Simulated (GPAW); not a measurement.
## Quasiparticle gap of Sr2GaSbO6 (I4/m) in GPAW

Wanted: ground state, empty states, screening and self-energy for Sr2GaSbO6 (I4/m).

Method: LDA and many-body steps on it, plane waves, in GPAW 26.7.0.

### 1. Set-up

Symmetry: I4/m, No. 87, tetragonal system. The conventional cell has a = 5.595 Å, b = 5.595 Å, c = 8.106 Å, α = 90.00°, β = 90.00°, γ = 90.00°. Sr has 12 O at 2.61 to 3.07 Å nearest. Nearest to Ga lie 6 O at 2.00 to 2.04 Å. Nearest to Sb lie 6 O at 2.01 Å. Nearest to O lie 1 Ga at 2.00 Å and 1 Sb at 2.01 Å and 4 Sr at 2.61 to 3.07 Å. Nearest to O lie 1 Sb at 2.01 Å and 1 Ga at 2.04 Å and 4 Sr at 2.80 Å. Farther neighbours and most contacts between anions are not listed.

The cell and positions are those that the Materials Project relaxed with its own functionals (PBE, PBE+U or r2SCAN), kept fixed. Spin-orbit coupling is left out unless a step names it.

### 2. Ground state

This step: GPAW 26.7.0; DFT, LDA, plane waves, PAW.

The ground-state density comes first.

Contents of run.py:

```python
import json
import numpy as np
from gpaw.mpi import world
from ase import Atoms
from gpaw import GPAW, PW, FermiDirac

atoms = Atoms(['Sr', 'Sr', 'Ga', 'Sb', 'O', 'O', 'O', 'O', 'O', 'O'],
    cell=[[-2.7972940000, 2.7972940000, 4.0529860000],
      [2.7972940000, -2.7972940000, 4.0529860000],
      [2.7972940000, 2.7972940000, -4.0529860000]],
    scaled_positions=[[0.7500000000, 0.2500000000, 0.5000000000],
      [0.2500000000, 0.7500000000, 0.5000000000],
      [0.0000000000, 0.0000000000, 0.0000000000],
      [0.5000000000, 0.5000000000, 0.0000000000],
      [0.7919480000, 0.7086130000, 0.5005610000],
      [0.2913870000, 0.7919480000, 0.0833333333],
      [0.7086130000, 0.2080520000, 0.9166666667],
      [0.2080520000, 0.2913870000, 0.4994390000],
      [0.7479080000, 0.7479080000, 0.0000000000],
      [0.2520920000, 0.2520920000, 0.0000000000]],
    pbc=(True, True, True))
calc = GPAW(mode=PW(600),
    xc='LDA',
    kpts={'size': (6, 6, 6), 'gamma': True},
    occupations=FermiDirac(0.001),
    nbands=-11,
    convergence={'density': 1e-6, 'bands': -3},
    maxiter=100,
    txt='gs.txt')
atoms.calc = calc
res = {'energy': atoms.get_potential_energy()}
kpts = calc.get_ibz_k_points()
res['kpts'] = kpts
res['eigenvalues'] = [calc.get_eigenvalues(kpt=k) for k in range(len(kpts))]
res['n_electrons'] = calc.get_number_of_electrons()
calc.write('gs.gpw')

if world.rank == 0:
    with open('result.json', 'w') as f:
        json.dump(res, f, default=lambda x: x.tolist())
```

The run is started by

```bash
$ mpirun -n 8 gpaw python run.py
```

Numbers of over 12 decimals in the logs are rounded to 6 here.

What it wrote:

```text
__  _  _
 | _ |_)|_||  |
 |__||  | ||/\| - 26.7.0

Input parameters:
  mode=PW(ecut=600.0),
  convergence={'density': 1e-06, 'bands': -3},
  kpts=MonkhorstPack(size=(6, 6, 6), gamma=True),
  maxiter=100,
  nbands=-11,
  occupations=Occupations(name='fermi-dirac', width=0.001, fixmagmom=False),
  xc=XC(name='LDA')
  [... matrices ...]
Diagonalizing LCAO Hamiltonian
Converting LCAO to pw mode

        O

            O
        SbSO

        O     OSr

             O
        Ga

Atoms  # Å, Bohr magnetons
|   | symbol |         x |         y |         z |    initial magnetic moments |
| 0 |     Sr |  0.000000 |  2.797294 |  2.026493 | ( 0.0000,  0.0000,  0.0000) |
| 1 |     Sr |  2.797294 |  0.000000 |  2.026493 | ( 0.0000,  0.0000,  0.0000) |
| 2 |     Ga |  0.000000 |  0.000000 |  0.000000 | ( 0.0000,  0.0000,  0.0000) |
| 3 |     Sb |  0.000000 |  0.000000 |  4.052986 | ( 0.0000,  0.0000,  0.0000) |
| 4 |      O |  1.167104 |  1.633329 |  4.052986 | ( 0.0000,  0.0000,  0.0000) |
| 5 |      O |  1.633324 | -1.167108 |  4.052993 | ( 0.0000,  0.0000,  0.0000) |
| 6 |      O |  1.163970 |  3.964402 | -0.000007 | ( 0.0000,  0.0000,  0.0000) |
| 7 |      O |  1.630190 |  1.163965 |  0.000000 | ( 0.0000,  0.0000,  0.0000) |
| 8 |      O | -0.000000 |  0.000000 |  6.062521 | ( 0.0000,  0.0000,  0.0000) |
| 9 |      O | -0.000000 |  0.000000 |  2.043451 | ( 0.0000,  0.0000,  0.0000) |

Unit cell  # Å
| periodic |         x |         y |         z |  lengths |     angles |
|      yes | -2.797294 |  2.797294 |  4.052986 | 5.663603 | 120.804580 |
|      yes |  2.797294 | -2.797294 |  4.052986 | 5.663603 | 120.804580 |
|      yes |  2.797294 |  2.797294 | -4.052986 | 5.663603 |  88.611986 |

Number of symmetries: 2
Symmetry operations  # r_c * U_cc + t_c -> r_c
|   | kind |            matrix            |
| 0 |  E   |  1, 0, 0,  0, 1, 0,  0, 0, 1 |
| 1 |  i   | -1, 0, 0,  0,-1, 0,  0, 0,-1 |

BZ-sampling:
  Number of BZ points: 216
  Number of IBZ points: 112

  Monkhorst-Pack size: [6, 6, 6]
  Monkhorst-Pack shift: [0.083333, 0.083333, 0.083333]

K-points  # in reciprocal-cell coordinates
|     |                                coordinates |     weight |
|   0 | (  0.00000000,   0.00000000,   0.00000000) | 0.00462963 |
|   1 | (  0.00000000,   0.00000000,   0.16666667) | 0.00925926 |
|   2 | (  0.00000000,   0.00000000,   0.33333333) | 0.00925926 |
|   3 | (  0.00000000,   0.00000000,   0.50000000) | 0.00462963 |
|   4 | (  0.00000000,   0.16666667,  -0.33333333) | 0.00925926 |
|   5 | (  0.00000000,   0.16666667,  -0.16666667) | 0.00925926 |
|   6 | (  0.00000000,   0.16666667,   0.00000000) | 0.00925926 |
|   7 | (  0.00000000,   0.16666667,   0.16666667) | 0.00925926 |
|   8 | (  0.00000000,   0.16666667,   0.33333333) | 0.00925926 |
|   9 | (  0.00000000,   0.16666667,   0.50000000) | 0.00925926 |
| ... |                                            |            |
| 111 | (  0.50000000,   0.50000000,   0.50000000) | 0.00462963 |

Plane wave coefficients: 4249
Cutoff: 600.0 eV

Spin-components: 1 (collinear spins)
Bands:           48
Projectors:      51
Spin-degeneracy: 2
Datatype:        complex128

  Storage: CPU
  Wave functions: 365_481_984 bytes (45_685_248 per core)
  Projectors: 304_568_320 bytes (38_071_040 per core)
  [... matrices ...]
Parallelization:
  kpt:    8
  domain: 1
  band:   1

Density:
  Valence electrons: 74.0
  Components: 1
  Grid points: [32 32 32]
  Charge: 0.0  # |e|

Potential:
  Grid points: [32 32 32]

species:
  Sr:
    name:    Strontium
    Z:       38.0
    valence: 10
    core:    28
    charge:  0.0  # [|e|]
    compensation charges:
      type: gauss
      rc: 0.40  # [Å]
      lmax: 2
    cutoffs:
      filter: 2.39  # [Å]
      core: 1.85  # [Å]
    projectors
    | kind |    occ | energy [eV] | rcut [Å] |
    |   4s |  2.000 |     -40.901 |    1.291 |
    |   5s |  2.000 |      -3.641 |    1.291 |
    |   4p |  6.000 |     -22.864 |    1.291 |
    |    p |        |       4.348 |    1.291 |
    |    d |        |       0.000 |    1.254 |

    Using partial waves for Sr as LCAO basis

  Ga:
    name:    Gallium
    Z:       31.0
    valence: 3
    core:    28
    charge:  0.0  # [|e|]
    compensation charges:
      type: gauss
      rc: 0.37  # [Å]
      lmax: 2
    cutoffs:
      filter: 2.06  # [Å]
      core: 4.17  # [Å]
    projectors
    | kind |    occ | energy [eV] | rcut [Å] |
    |   4s |  2.000 |      -9.167 |    1.164 |
    |   4p |  1.000 |      -2.734 |    1.164 |
    |    s |        |      18.045 |    1.164 |
    |    p |        |      24.478 |    1.164 |
    |    d |        |       0.000 |    1.164 |

    Using partial waves for Ga as LCAO basis

  Sb:
    name:    Antimony
    Z:       51.0
    valence: 15
    core:    36
    charge:  0.0  # [|e|]
    compensation charges:
      type: gauss
      rc: 0.36  # [Å]
      lmax: 2
    cutoffs:
      filter: 2.23  # [Å]
      core: 2.23  # [Å]
    projectors
    | kind |    occ | energy [eV] | rcut [Å] |
    |   5s |  2.000 |     -13.069 |    1.154 |
    |   5p |  3.000 |      -4.994 |    1.233 |
    |   4d | 10.000 |     -33.564 |    1.196 |
    |    s |        |      14.142 |    1.154 |
    |    p |        |      22.217 |    1.233 |
    |    d |        |      -6.353 |    1.196 |

    Using partial waves for Sb as LCAO basis

  O:
    name:    Oxygen
    Z:       8.0
    valence: 6
    core:    2
    charge:  0.0  # [|e|]
    compensation charges:
      type: gauss
      rc: 0.21  # [Å]
      lmax: 2
    cutoffs:
      filter: 1.17  # [Å]
      core: 0.83  # [Å]
    projectors
    | kind |    occ | energy [eV] | rcut [Å] |
    |   2s |  2.000 |     -23.752 |    0.688 |
    |   2p |  4.000 |      -9.195 |    0.598 |
    |    s |        |       3.459 |    0.688 |
    |    p |        |      18.016 |    0.598 |
    |    d |        |       0.000 |    0.619 |

    Using partial waves for O as LCAO basis

Reference energy: -413901.410946  # eV

eigensolver:
  PPCG
  Converge bands: -3
  niter=2

density mixing:
  MSR1-Mixer
  Pratt-step length: 0.05
  Maximum mixing coefficient: 0.75
  Old densities: 10
  SVD Regularization: 0.005
  Good broyden scale: 1.0
  Trust region scale: 1.0
  Backstep threshold: 4.0
  History deletion threshold: 6.0
  Fourier metric: weight=20.0, sigma=0.015

occupation numbers:
  Fermi-Dirac:
    width: 0.0010  # eV

poisson solver:
  ecut: 4800.0  # eV

xc functional:
  name: None

Initialization done in: 3.720 s

convergence criteria:
- Maximum integral of absolute [dens]ity change: 1e-06 electrons / valence electron
- Maximum [total energy] change in last 3 cyles: 0.0005 eV / valence electron
- Maximum integral of absolute [eigenst]ate change: 4e-08 eV^2 / valence electron
maximum number of iterations: 100

SCF iterations
|iter     |     time |      energy | eigst |  dens |
|iter:   1|  |  -78.627464 | +0.90 |       |
|iter:   2|  |  -76.808937 | +0.45 | -0.89 |
|iter:   3|  |  -71.448876 | +0.29 | -0.95 |
|iter:   4|  |  -71.336143 | -0.26 | -1.44 |
|iter:   5|  |  -71.329953 | -0.64 | -1.78 |
|iter:   6|  |  -71.330918c| -0.87 | -2.51 |
|iter:   7|  |  -71.330768c| -1.11 | -3.01 |
|iter:   8|  |  -71.330779c| -1.33 | -3.42 |
|iter:   9|  |  -71.330781c| -1.54 | -4.07 |
|iter:  10|  |  -71.330781c| -1.90 | -4.65 |
|iter:  11|  |  -71.330781c| -2.10 | -5.33 |
|iter:  12|  |  -71.330781c| -2.25 | -5.85 |
|iter:  13|  |  -71.330781c| -2.44 | -6.19c|
|iter:  14|  |  -71.330781c| -2.70 | -6.53c|
|iter:  15|  |  -71.330781c| -2.83 | -7.26c|
|iter:  16|  |  -71.330781c| -3.06 | -7.69c|
|iter:  17|  |  -71.330781c| -3.33 | -8.12c|
|iter:  18|  |  -71.330781c| -3.17 | -8.76c|
|iter:  19|  |  -71.330781c| -3.30 | -9.24c|
|iter:  20|  |  -71.330781c| -3.39 | -9.75c|
|iter:  21|  |  -71.330781c| -3.60 |-10.23c|
|iter:  22|  |  -71.330781c| -3.82 |-10.54c|
|iter:  23|  |  -71.330781c| -4.03 |-11.12c|
|iter:  24|  |  -71.330781c| -4.27 |-11.40c|
|iter:  25|  |  -71.330781c| -4.49 |-11.93c|
|iter:  26|  |  -71.330781c| -4.71 |-12.24c|
|iter:  27|  |  -71.330781c| -4.86 |-12.51c|
|iter:  28|  |  -71.330781c| -5.00 |-12.73c|
|iter:  29|  |  -71.330781c| -5.09 |-12.87c|
|iter:  30|  |  -71.330781c| -5.17 |-12.96c|
[...]
|iter:  49|  |  -71.330781c| -7.00 |-14.50c|
|iter:  50|  |  -71.330781c| -7.10 |-14.49c|
|iter:  51|  |  -71.330781c| -7.19 |-14.81c|
|iter:  52|  |  -71.330781c| -7.23 |-14.96c|
|iter:  53|  |  -71.330781c| -7.35 |-15.01c|
|iter:  54|  |  -71.330781c| -7.42c|-14.95c|

Converged in 54 steps
SCF loop duration: 197.086 s (3.650 s/step)
Energy contributions relative to reference atoms: (reference = -413901.410946)
  [... matrices ...]
Energy contributions:
  Kinetic:          56.629982
  Coulomb:         -47.759022
  Zero:             -0.084826
  External:          0.000000
  Xc:              -80.116915
  Entropy:          -0.000000
  Spinorbit:         0.000000
  ----------------------------
  Free energy:     -71.330781
  Extrapolated:    -71.330781

dipole moment: (-32.582651, -32.582651, 26.810007)  # |e|*Ang

Fermi level: 5.780
Eigenvalues  # (at kpt = [0.000, 0.000, 0.000])
| band index |      eig [eV] | occ [0-2] |
|          0 |       -26.401 |     2.000 |
|        ... |               |           |
|         29 |         4.716 |     2.000 |
|         30 |         4.729 |     2.000 |
|         31 |         4.729 |     2.000 |
|         32 |         5.078 |     2.000 |
|         33 |         5.118 |     2.000 |
|         34 |         5.118 |     2.000 |
|         35 |         5.724 |     2.000 |
|         36 |         5.724 |     2.000 |
|         37 |         6.900 |     0.000 |
[...]
|         41 |        11.508 |     0.000 |
|         42 |        11.700 |     0.000 |
|         43 |        12.892 |     0.000 |
|         44 |        13.449 |     0.000 |
|        ... |               |           |
|         47 |        14.723 |     0.000 |

Gap: 1.173 eV
Transition (v -> c):
  (s=0, k=1, n=36, [0.00, 0.00, 0.17]) -> (s=0, k=0, n=37, [0.00, 0.00, 0.00])
Direct/indirect transitions are different
Direct gap: 1.176 eV
Transition at: (s=0, k=0, n=36, [0.00, 0.00, 0.00])
# Writing to gs.gpw (mode='')
  [... matrices ...]
```

Wall time 3.4 min (8 MPI ranks of Arm Neoverse V1, shared host); peak memory 2.2 GiB; 27 min of CPU time.

Numbers from this step:

```
total energy               : -71.3308 eV
gap                        : 1.173 eV
k of the valence top       : 0, 0, 0.1667
k of the conduction bottom : 0, 0, 0
least direct gap           : 1.176 eV
```

The gap is indirect, with the least direct gap 0.003 eV higher.

### 3. Bands along the symmetry lines

The cheap functional maps the bands first; the places of the edges decide which points the dearer methods must see.

Contents of run.py:

```python
import json
import numpy as np
from gpaw.mpi import world
from gpaw import GPAW

path = [[0.000000, 0.000000, 0.000000],
    [0.000000, 0.000000, 0.062500],
    [0.000000, 0.000000, 0.125000],
    [0.000000, 0.000000, 0.187500],
    [0.000000, 0.000000, 0.250000],
    [0.000000, 0.000000, 0.312500],
    [0.000000, 0.000000, 0.375000],
    [0.000000, 0.000000, 0.437500],
    [0.000000, 0.000000, 0.500000],
    [0.031250, 0.031250, 0.468750],
    [0.062500, 0.062500, 0.437500],
    [0.093750, 0.093750, 0.406250],
    [0.125000, 0.125000, 0.375000],
    [0.156250, 0.156250, 0.343750],
    [0.187500, 0.187500, 0.312500],
    [0.218750, 0.218750, 0.281250],
    [0.250000, 0.250000, 0.250000],
    [0.218750, 0.281250, 0.218750],
    [0.187500, 0.312500, 0.187500],
    [0.156250, 0.343750, 0.156250],
    [0.125000, 0.375000, 0.125000],
    [0.093750, 0.406250, 0.093750],
    [0.062500, 0.437500, 0.062500],
    [0.031250, 0.468750, 0.031250],
    [0.000000, 0.500000, 0.000000],
    [0.000000, 0.437500, 0.000000],
    [0.000000, 0.375000, 0.000000],
    [0.000000, 0.312500, 0.000000],
    [0.000000, 0.250000, 0.000000],
    [0.000000, 0.187500, 0.000000],
    [0.000000, 0.125000, 0.000000],
    [0.000000, 0.062500, 0.000000],
    [0.000000, 0.000000, 0.000000],
    [0.062500, 0.062500, -0.062500],
    [0.125000, 0.125000, -0.125000],
    [0.187500, 0.187500, -0.187500],
    [0.250000, 0.250000, -0.250000],
    [0.312500, 0.312500, -0.312500],
    [0.375000, 0.375000, -0.375000],
    [0.437500, 0.437500, -0.437500],
    [0.500000, 0.500000, -0.500000],
    [0.483636, 0.516364, -0.483636],
    [0.467272, 0.532728, -0.467272],
    [0.450908, 0.549092, -0.450908],
    [0.434544, 0.565456, -0.434544],
    [0.418180, 0.581820, -0.418180],
    [0.401816, 0.598184, -0.401816],
    [0.385452, 0.614548, -0.385452],
    [0.369087, 0.630913, -0.369087],
    [-0.369087, 0.369087, 0.369087],
    [-0.322952, 0.322952, 0.322952],
    [-0.276816, 0.276816, 0.276816],
    [-0.230680, 0.230680, 0.230680],
    [-0.184544, 0.184544, 0.184544],
    [-0.138408, 0.138408, 0.138408],
    [-0.092272, 0.092272, 0.092272],
    [-0.046136, 0.046136, 0.046136],
    [0.000000, 0.000000, 0.000000],
    [0.000000, 0.000000, 0.500000],
    [-0.029772, 0.029772, 0.500000],
    [-0.059544, 0.059544, 0.500000],
    [-0.089316, 0.089316, 0.500000],
    [-0.119087, 0.119087, 0.500000],
    [-0.148859, 0.148859, 0.500000],
    [-0.178631, 0.178631, 0.500000],
    [-0.208403, 0.208403, 0.500000],
    [-0.238175, 0.238175, 0.500000],
    [0.500000, 0.500000, -0.238175],
    [0.500000, 0.500000, -0.270903],
    [0.500000, 0.500000, -0.303631],
    [0.500000, 0.500000, -0.336359],
    [0.500000, 0.500000, -0.369087],
    [0.500000, 0.500000, -0.401816],
    [0.500000, 0.500000, -0.434544],
    [0.500000, 0.500000, -0.467272],
    [0.500000, 0.500000, -0.500000]]
calc = GPAW('gs.gpw').fixed_density(kpts=path,
    symmetry='off',
    nbands=47,
    convergence={'bands': 43},
    txt='bands.txt')
res = {}
kpts = calc.get_ibz_k_points()
res['kpts'] = kpts
res['eigenvalues'] = [calc.get_eigenvalues(kpt=k) for k in range(len(kpts))]
res['n_electrons'] = calc.get_number_of_electrons()

if world.rank == 0:
    with open('result.json', 'w') as f:
        json.dump(res, f, default=lambda x: x.tolist())
```

The run is started by

```bash
$ mpirun -n 8 gpaw python run.py
```

What it wrote:

```text
Diagonalizing LCAO Hamiltonian
Converting LCAO to pw mode
convergence criteria:
- Maximum integral of absolute [eigenst]ate change: 4e-08 eV^2 / valence electron
maximum number of iterations: 100

SCF iterations
|iter     |     time |      energy | eigst |  dens |
|iter:   1|  |             | +1.04 |       |
|iter:   2|  |             | +0.10 |       |
|iter:   3|  |             | -0.24 |       |
[...]
|iter:  48|  |             | -4.88 |       |
|iter:  49|  |             | -4.96 |       |
[... further lines of this kind ...]
|iter:  70|  |             | -7.52c|       |
SCF steps: 70
  __  _  _
 | _ |_)|_||  |
 |__||  | ||/\| - 26.7.0

Input parameters:
  mode=PW(ecut=600.0),
  convergence={'bands': 43},
  gpts=array([32, 32, 32]),
  kpts=KPoints(kpts=array([[ 0.      ,  0.      ,  0.      ],
         [ 0.      ,  0.      ,  0.0625  ],
         [ 0.      ,  0.      ,  0.125   ],
         [ 0.      ,  0.      ,  0.1875  ],
[...]
[ 0.483636,  0.516364, -0.483636],
         [ 0.467272,  0.532728, -0.467272],
         [ 0.450908,  0.549092, -0.450908],
         [ 0.434544,  0.565456, -0.434544],
[...]
[ 0.401816,  0.598184, -0.401816],
         [ 0.385452,  0.614548, -0.385452],
         [ 0.369087,  0.630913, -0.369087],
         [-0.369087,  0.369087,  0.369087],
         [-0.322952,  0.322952,  0.322952],
         [-0.276816,  0.276816,  0.276816],
         [-0.23068 ,  0.23068 ,  0.23068 ],
         [-0.184544,  0.184544,  0.184544],
         [-0.138408,  0.138408,  0.138408],
         [-0.092272,  0.092272,  0.092272],
         [-0.046136,  0.046136,  0.046136],
         [ 0.      ,  0.      ,  0.      ],
         [ 0.      ,  0.      ,  0.5     ],
         [-0.029772,  0.029772,  0.5     ],
         [-0.059544,  0.059544,  0.5     ],
         [-0.089316,  0.089316,  0.5     ],
[...]
[-0.208403,  0.208403,  0.5     ],
         [-0.238175,  0.238175,  0.5     ],
         [ 0.5     ,  0.5     , -0.238175],
         [ 0.5     ,  0.5     , -0.270903],
         [ 0.5     ,  0.5     , -0.303631],
[...]
[ 0.5     ,  0.5     , -0.434544],
         [ 0.5     ,  0.5     , -0.467272],
         [ 0.5     ,  0.5     , -0.5     ]])),
  maxiter=100,
  nbands=47,
  occupations=Occupations(name='fermi-dirac', width=0.001, fixmagmom=False),
  parallel={},
  symmetry=Symmetry(point_group=False, time_reversal=False),
  xc=XC(name='LDA')
```

Wall time 2.7 min (8 MPI ranks); peak memory 2.3 GiB; 21 min of CPU time.

Numbers from this step:

* gap: 1.173 eV
* k of the valence top: 0, 0, 0.1875
* k of the conduction bottom: 0, 0, 0
* least direct gap: 1.176 eV

The gap is 1.173 eV, as in the run before at this level.

The electronic bands at the labelled points (eV, zero at the top of the highest filled band):

| point | band 34 | band 35 | band 36 | band 37 | band 38 | band 39 | band 40 | band 41 |
| --- | --- | --- | --- | --- | --- | --- | --- | --- |
| Γ | -0.61 | -0.61 | 0.00 | 0.00 | 1.17 | 5.43 | 5.65 | 5.78 |
| halfway | -0.78 | -0.62 | -0.59 | 0.00 | 2.55 | 6.24 | 6.48 | 6.50 |
| X | -1.10 | -1.07 | -0.89 | -0.02 | 4.29 | 7.10 | 7.15 | 7.35 |
| halfway | -1.09 | -0.91 | -0.91 | -0.15 | 4.40 | 6.35 | 7.29 | 7.75 |
| P | -1.08 | -0.93 | -0.48 | -0.48 | 4.54 | 5.89 | 7.58 | 7.58 |
| halfway | -0.88 | -0.83 | -0.43 | -0.40 | 4.13 | 5.25 | 7.32 | 7.39 |
| N | -0.58 | -0.57 | -0.49 | -0.38 | 3.75 | 4.72 | 7.07 | 7.18 |
| halfway | -0.63 | -0.52 | -0.29 | -0.19 | 2.23 | 5.71 | 6.04 | 6.49 |
| Γ | -0.61 | -0.61 | 0.00 | 0.00 | 1.17 | 5.43 | 5.65 | 5.78 |
| halfway | -0.77 | -0.49 | -0.49 | -0.30 | 2.69 | 6.09 | 6.36 | 6.52 |
| M | -1.14 | -0.82 | -0.82 | -0.04 | 4.47 | 6.85 | 6.94 | 7.09 |
| halfway | -1.00 | -0.90 | -0.81 | -0.10 | 4.52 | 6.61 | 6.93 | 7.04 |
| S | -1.04 | -0.76 | -0.73 | -0.22 | 4.56 | 5.88 | 7.15 | 7.19 |
| jump to S0 | -1.04 | -0.76 | -0.73 | -0.22 | 4.56 | 5.88 | 7.15 | 7.19 |
| halfway | -0.61 | -0.51 | -0.47 | -0.16 | 2.60 | 5.97 | 6.46 | 6.50 |
| Γ | -0.61 | -0.61 | 0.00 | 0.00 | 1.17 | 5.43 | 5.65 | 5.78 |
| jump to X | -1.10 | -1.07 | -0.89 | -0.02 | 4.29 | 7.10 | 7.15 | 7.35 |
| halfway | -1.12 | -1.05 | -0.83 | -0.12 | 4.41 | 6.41 | 7.44 | 7.47 |
| R | -1.05 | -0.96 | -0.49 | -0.40 | 4.62 | 5.95 | 7.34 | 7.55 |
| jump to G | -1.05 | -0.96 | -0.49 | -0.40 | 4.62 | 5.95 | 7.34 | 7.55 |
| halfway | -0.90 | -0.87 | -0.83 | -0.16 | 4.57 | 6.39 | 7.00 | 7.16 |
| M | -1.14 | -0.82 | -0.82 | -0.04 | 4.47 | 6.85 | 6.94 | 7.09 |

(Continued in part 2 of 2.)

[Paths, hosts, dates, memory and timing lines, banners, echoed tables and standing remarks are left out of the program output.]

[Logs are printed without paths, hosts, clocks, repeated set-up lines and the standing remarks that a program may print on its own settings, such as how far it seeks lower states.]

[Runs of the session that timed out or met a known fault of the program may be left out.]

[Hosts, paths, dates, database ids (printed as entryN), source tags and the programs' standing remarks are cut or masked in the printed files.]
